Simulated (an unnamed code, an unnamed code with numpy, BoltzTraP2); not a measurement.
# Band extrema and thermoelectric coefficients of GaP, part 2 of 2

Aim: where do the bands of GaP have their extrema, how heavy are electrons and holes, and what Seebeck coefficient follows?

unnamed code; DFT LDA, scalar-relativistic, plane waves, PAW.

So far. Step 5 (Bands over the whole zone): On this path the gap is indirect, 1.38 eV, with the valence top at Γ and the conduction bottom between Γ and X. The least direct gap is 1.88 eV. Step 8 (Curvature at the band edges): The refined gap is 1.382 eV, 49 meV under the value on the ground-state mesh, which misses an extremum. The valence top is threefold here, which spin–orbit coupling would split.

**9. Transport from the interpolated bands**

The bands are interpolated by star functions and summed on a fine mesh. With rigid bands and one relaxation time τ, the Seebeck coefficient is free of τ and the conductivities scale with it.

This step: DFT LDA, scalar-relativistic, plane waves, PAW (unnamed code with numpy post-processing).

This step gave:

| Quantity | Value |
| --- | --- |
| hole density-of-states mass at 300 K | 1.25 m_e, all valleys |
| electron density-of-states mass at 300 K | 1.3 m_e, all valleys; rough where light |
| gap used | 1.382 eV |

Rigid bands, constant relaxation time; rows that the mesh does not resolve are left out; x, y and z agree. Transport, by row, the first 40 of 48 rows:

```csv
T (K),"doping (cm^-3, + holes)",mu - E_VBM (eV),S x (uV/K),sigma/tau x (1/(Ω m s)),kappa_e/tau x (W/(m K s)),S² sigma/tau x (W/(m K² s)),"R_H, B along z (cm³/C)",Lorenz number (1e-8 V²/K²),conductivity mass (m_e),minority/majority carriers,mean S with tau ~ 1/DOS (uV/K)
300,-1.00e21,1.629,-54.1,6.78e19,5.09e14,1.99e11,-0.00375,2.5,0.415,1.50e-29,-21.7
300,-3.00e20,1.496,-84,2.14e19,1.45e14,1.51e11,-0.0155,2.25,0.394,8.80e-27,-53.2
300,-1.00e20,1.429,-147.1,7.77e18,4.64e13,1.68e11,-0.0505,1.99,0.363,3.40e-25,-106.8
300,-3.00e19,1.383,-236.1,2.44e18,1.37e13,1.36e11,-0.173,1.87,0.346,6.70e-24,-186.8
300,-1.00e19,1.35,-325.8,8.29e17,4.54e12,8.80e10,-0.523,1.82,0.34,7.20e-23,-273.2
300,-3.00e18,1.318,-427.7,2.50e17,1.36e12,4.58e10,-1.75,1.81,0.338,8.50e-22,-373.9
300,-1.00e18,1.289,-521.9,8.36e16,4.52e11,2.28e10,-5.25,1.8,0.337,7.80e-21,-467.7
300,-1.00e17,1.229,-720.1,8.37e15,4.52e10,4.34e9,-52.5,1.8,0.337,7.90e-19,-665.7
300,1.00e17,0.1514,743.1,7.33e15,3.91e10,4.05e9,61.5,1.78,0.385,7.90e-19,680.6
300,1.00e18,0.0916,544.8,7.33e16,3.91e11,2.18e10,6.15,1.78,0.384,7.80e-21,482.8
300,3.00e18,0.0628,450.5,2.20e17,1.17e12,4.47e10,2.04,1.78,0.384,8.50e-22,389.5
300,1.00e19,0.0301,347.8,7.38e17,3.92e12,8.92e10,0.607,1.77,0.382,7.20e-23,290.2
300,3.00e19,-0.0025,255.7,2.24e18,1.18e13,1.46e11,0.198,1.77,0.378,6.80e-24,206.8
300,1.00e20,-0.0473,158.4,7.54e18,4.14e13,1.89e11,0.0564,1.83,0.374,3.60e-25,127.2
300,3.00e20,-0.1135,82.8,2.19e19,1.40e14,1.50e11,0.0177,2.13,0.387,9.30e-27,57.7
300,1.00e21,-0.2556,41.1,6.56e19,4.65e14,1.11e11,0.00492,2.36,0.429,1.10e-29,23.7
600,-1.00e21,1.616,-103.4,6.93e19,1.01e15,7.41e11,-0.0039,2.44,0.407,3.00e-15,-52.4
600,-3.00e20,1.474,-159.4,2.12e19,2.94e14,5.38e11,-0.0146,2.32,0.399,1.50e-13,-105
600,-1.00e20,1.39,-235.9,7.31e18,9.43e13,4.07e11,-0.0466,2.15,0.385,2.30e-12,-179.8
600,-3.00e19,1.318,-332.7,2.24e18,2.78e13,2.47e11,-0.159,2.07,0.378,3.10e-11,-274.8
600,-1.00e19,1.258,-425.3,7.50e17,9.22e12,1.36e11,-0.481,2.05,0.376,3.00e-10,-366.7
600,-3.00e18,1.195,-528.3,2.25e17,2.76e12,6.29e10,-1.61,2.04,0.375,3.40e-9,-469.5
600,-1.00e18,1.138,-622.7,7.52e16,9.20e11,2.92e10,-4.83,2.04,0.375,3.10e-8,-563.8
600,-1.00e17,1.018,-821.1,7.52e15,9.21e10,5.07e9,-48.3,2.04,0.375,3.10e-6,-762.1
600,1.00e17,0.3623,822.6,7.24e15,7.48e10,4.90e9,55.4,1.72,0.389,3.10e-6,777
600,1.00e18,0.2431,624.3,7.24e16,7.47e11,2.82e10,5.54,1.72,0.389,3.10e-8,578.7
600,3.00e18,0.186,529.7,2.17e17,2.24e12,6.10e10,1.85,1.72,0.389,3.40e-9,484.2
600,1.00e19,0.1227,426.2,7.24e17,7.50e12,1.32e11,0.553,1.73,0.389,3.00e-10,381.3
600,3.00e19,0.0629,332.4,2.17e18,2.27e13,2.40e11,0.183,1.74,0.39,3.10e-11,289
600,1.00e20,-0.0095,231.8,7.19e18,7.79e13,3.86e11,0.054,1.81,0.392,2.30e-12,191.7
600,3.00e20,-0.0948,147.3,2.10e19,2.48e14,4.56e11,0.0174,1.97,0.402,1.50e-13,110.4
600,1.00e21,-0.2471,78.6,6.49e19,8.60e14,4.01e11,0.00489,2.21,0.434,2.30e-15,48.6
900,-1.00e21,1.594,-145.2,7.03e19,1.48e15,1.48e12,-0.00399,2.34,0.401,2.50e-10,-84.1
900,-3.00e20,1.438,-218.8,2.12e19,4.45e14,1.01e12,-0.0141,2.34,0.399,6.30e-9,-150.5
900,-1.00e20,1.331,-301.9,7.15e18,1.47e14,6.52e11,-0.0437,2.28,0.394,7.40e-8,-232.3
900,-3.00e19,1.23,-401.2,2.16e18,4.39e13,3.48e11,-0.148,2.26,0.391,9.10e-7,-331
900,-1.00e19,1.143,-494.5,7.22e17,1.46e13,1.77e11,-0.446,2.25,0.39,8.40e-6,-424.2
900,-3.00e18,1.049,-597.7,2.17e17,4.45e12,7.75e10,-1.49,2.28,0.39,9.40e-5,-527.2
900,-1.00e18,0.9633,-690.7,7.24e16,1.67e12,3.45e10,-4.46,2.56,0.39,8.50e-4,-620.3
900,-1.00e17,0.7905,-753.9,8.35e15,1.97e12,4.75e9,-33.2,26.3,-,0.073,-684.8
```

Mean of the diagonal. The Seebeck coefficient by p-type doping:

```csv
p-type doping (cm^-3),300 K (μV/K),600 K (μV/K),900 K (μV/K)
1.0e17,743,823,727
1.0e18,545,624,673
3.0e18,450,530,580
1.0e19,348,426,476
3.0e19,256,332,382
1.0e20,158,232,281
3.0e20,82.8,147,193
1.0e21,41.1,78.6,112
```

The density of states by energy, zero at the valence-band maximum; read off at these points:

energy (eV), density of states (states/eV/cell) and a bar:
```
    -1.50       1.22 ####################
    -1.44       1.31 #####################
    -1.40       1.29 #####################
    -1.30       1.18 ###################
    -1.20       1.28 #####################
    -1.10       0.85 ##############
    -1.00       0.74 ############
    -0.90       0.66 ###########
    -0.80       0.60 ##########
    -0.70       0.54 #########
    -0.60       0.44 #######
    -0.50       0.38 ######
    -0.40       0.33 #####
    -0.30       0.28 #####
    -0.20       0.21 ###
    -0.10       0.14 ##
     0.00       0.01 
     0.10       0.00 
     0.20       0.00 
     0.30       0.00 
     0.40       0.00 
     0.50       0.00 
     0.60       0.00 
     0.70       0.00 
     0.80       0.00 
     0.90       0.00 
     1.00       0.00 
     1.10       0.00 
     1.20       0.00 
     1.30       0.00 
     1.40       0.04 #
     1.50       0.14 ##
     1.60       0.24 ####
     1.70       0.37 ######
     1.80       0.48 ########
     1.90       0.56 #########
     2.00       0.65 ###########
     2.10       0.76 ############
     2.20       0.87 ##############
     2.30       1.02 #################
     2.40       1.10 ##################
     2.50       1.22 ####################
     2.60       1.61 ##########################
     2.68       1.84 ##############################
     2.70       1.73 ############################
     2.80       1.74 ############################
```

Settings: bands on 22×22×22 points, 2036 star functions (5 a point), sums on 120×120×120; no shift of the gap.

The thermal density-of-states mass of electrons, 1.3 mₑ, agrees with 1.3 mₑ from the curvature and the valley count.

**10. BoltzTraP2**

BoltzTraP2 reads the same dense bands, as an independent check.

This step: DFT LDA, scalar-relativistic, plane waves, PAW; rigid bands, constant relaxation time (BoltzTraP2 26.3.1).

Command:

```
> btp2 -vv -n 2 interpolate -m 3 -e -0.1 -E 0.1 boltztrap.boltztrap
> btp2 -vv -n 2 integrate interpolation.bt2 300:801:250
```

It took 8.5 s on 2 threads of Arm Neoverse N1, shared host; peak memory 0.42 GiB; 9.3 s of CPU time.

Resolved: 1.6 or more steps of the interpolation mesh to the thermal or Fermi wavevector, and some 400 points in the thermal shell; interpolated between the rows of .condtens and .halltens to the stated doping; x, y and z agree. Transport, by row:

```csv
T (K),"doping (cm^-3, + holes)",mu - E_VBM (eV),S x (uV/K),sigma/tau x (1/(Ω m s)),kappa_e/tau x (W/(m K s)),"R_H xyz, B along z (cm³/C)",resolved by the mesh
300,-1.00e21,1.63,-52.7,6.81e19,5.04e14,-0.0038,no
300,-3.00e20,1.496,-85.6,2.16e19,1.43e14,-0.0154,no
300,-1.00e20,1.429,-147.2,7.61e18,4.72e13,-0.0522,no
300,-3.00e19,1.382,-233.5,2.40e18,1.39e13,-0.179,no
300,-1.00e19,1.349,-323.8,8.08e17,4.50e12,-0.545,no
300,-1.00e18,1.287,-520.9,8.08e16,4.40e11,-5.52,no
300,1.00e18,0.0919,551.1,7.32e16,3.48e11,5.62,no
300,1.00e19,0.0302,352.9,7.46e17,3.48e12,0.559,no
300,3.00e19,-0.0026,257.8,2.31e18,1.05e13,0.185,no
300,1.00e20,-0.0472,149.4,7.96e18,3.93e13,0.0555,no
300,3.00e20,-0.1139,85.2,2.03e19,1.56e14,0.0182,no
300,1.00e21,-0.2554,35.1,6.45e19,4.82e14,0.00512,no
550,-1.00e21,1.619,-96.4,6.89e19,9.34e14,-0.0039,no
550,-3.00e20,1.479,-147.8,2.12e19,2.68e14,-0.0148,no
550,-1.00e20,1.398,-222.9,7.30e18,8.55e13,-0.048,yes
550,-3.00e19,1.33,-318.7,2.23e18,2.52e13,-0.165,yes
550,-1.00e19,1.275,-411,7.49e17,8.35e12,-0.499,yes
550,-1.00e18,1.164,-608.3,7.51e16,8.29e11,-5.02,yes
550,1.00e18,0.2161,612.3,7.37e16,6.89e11,5.47,yes
550,1.00e19,0.1056,414.1,7.37e17,6.96e12,0.546,yes
550,3.00e19,0.0504,320,2.21e18,2.12e13,0.182,yes
550,1.00e20,-0.0174,219.2,7.30e18,7.43e13,0.0542,yes
550,3.00e20,-0.0993,139.7,2.10e19,2.35e14,0.0174,no
550,1.00e21,-0.2492,71.3,6.52e19,8.14e14,0.00487,no
800,-1.00e21,1.602,-132.5,7.00e19,1.33e15,-0.00396,yes
800,-3.00e20,1.452,-200.9,2.11e19,3.97e14,-0.0143,yes
800,-1.00e20,1.353,-281.9,7.15e18,1.30e14,-0.0449,yes
800,-3.00e19,1.261,-380.4,2.16e18,3.86e13,-0.153,yes
800,-1.00e19,1.183,-473.6,7.23e17,1.28e13,-0.462,yes
800,-1.00e18,1.023,-671.1,7.24e16,1.29e12,-4.63,yes
800,1.00e18,0.3559,658.5,7.11e16,1.01e12,5.31,yes
800,1.00e19,0.196,460.6,7.10e17,1.00e13,0.53,yes
800,3.00e19,0.1176,366.6,2.13e18,3.03e13,0.176,yes
800,1.00e20,0.0257,265.6,7.03e18,1.03e14,0.0525,yes
800,3.00e20,-0.0749,179.6,2.06e19,3.17e14,0.0171,no
800,1.00e21,-0.2379,100.9,6.44e19,1.10e15,0.00482,yes
```

**11. Summary of results**

```
gap                                                      : 1.382 eV, indirect
valence-band maximum                                     : Γ
conduction-band minimum                                  : Γ–X at 0.86
electron masses (mₑ)                                     : 0.221, 0.221, 1.11
electron valleys                                         : 6
hole masses along [100], from the top branch down (mₑ)   : 0.357, 0.357, 0.111
hole masses along [111], from the top branch down (mₑ)   : 0.847, 0.847, 0.0815
Seebeck coefficient at 300 K, n-type 1e19 cm⁻³ (x, y, z) : -326, -326, -326 µV/K
Seebeck coefficient at 300 K, p-type 1e19 cm⁻³ (x, y, z) : 348, 348, 348 µV/K
```

What this shows: GaP has an indirect gap of 1.38 eV at this level, from Γ to Γ–X at 0.86, with conductivity masses of 0.30 mₑ (from the curvature) for electrons and 0.38 mₑ (thermal average) for holes. The conduction valley is strongly anisotropic: its heaviest mass is 5.0 times its lightest. A second conduction valley lies only 0.219 eV higher and fills at high doping or temperature. The valence top is 3-fold degenerate, so holes have several branches whose masses depend on direction. Spin–orbit coupling, left out here, would split a branch off, which lowers the hole density of states and the p-type Seebeck coefficient. At 1e20 cm⁻³ and 300 K the power factor over τ is about equal for electrons and holes. Between 1e17 and 1e18 cm⁻³ the Seebeck coefficient of holes falls by 198 µV/K, the (k/e) ln 10 = 198 µV/K a decade of a non-degenerate gas. The Lorenz number goes from 1.78 there (1.86 for one parabolic band at constant τ) to 2.36 at 1e21 cm⁻³, near the degenerate limit of 2.44, in 1e-8 V²/K². The order of the valleys is fragile: by their volume potentials in LDA the L valley drops below the Γ–X at 0.86 valley at a volume change of about +4.5 %. Semilocal functionals usually give gaps that are too small, and light masses that are too light along with them. Spin–orbit coupling is left out, which can shift and split bands of the heavier elements.

[Launcher and loader lines and one remark on files are left out of these logs.]

[Logs are printed without paths, hosts, clocks, repeated set-up lines and the standing remarks that a program may print on its own settings, such as how far it seeks lower states.]

[Hosts, paths, dates, database ids (printed as entryN), source tags and the programs' standing remarks are cut or masked in the printed files.]
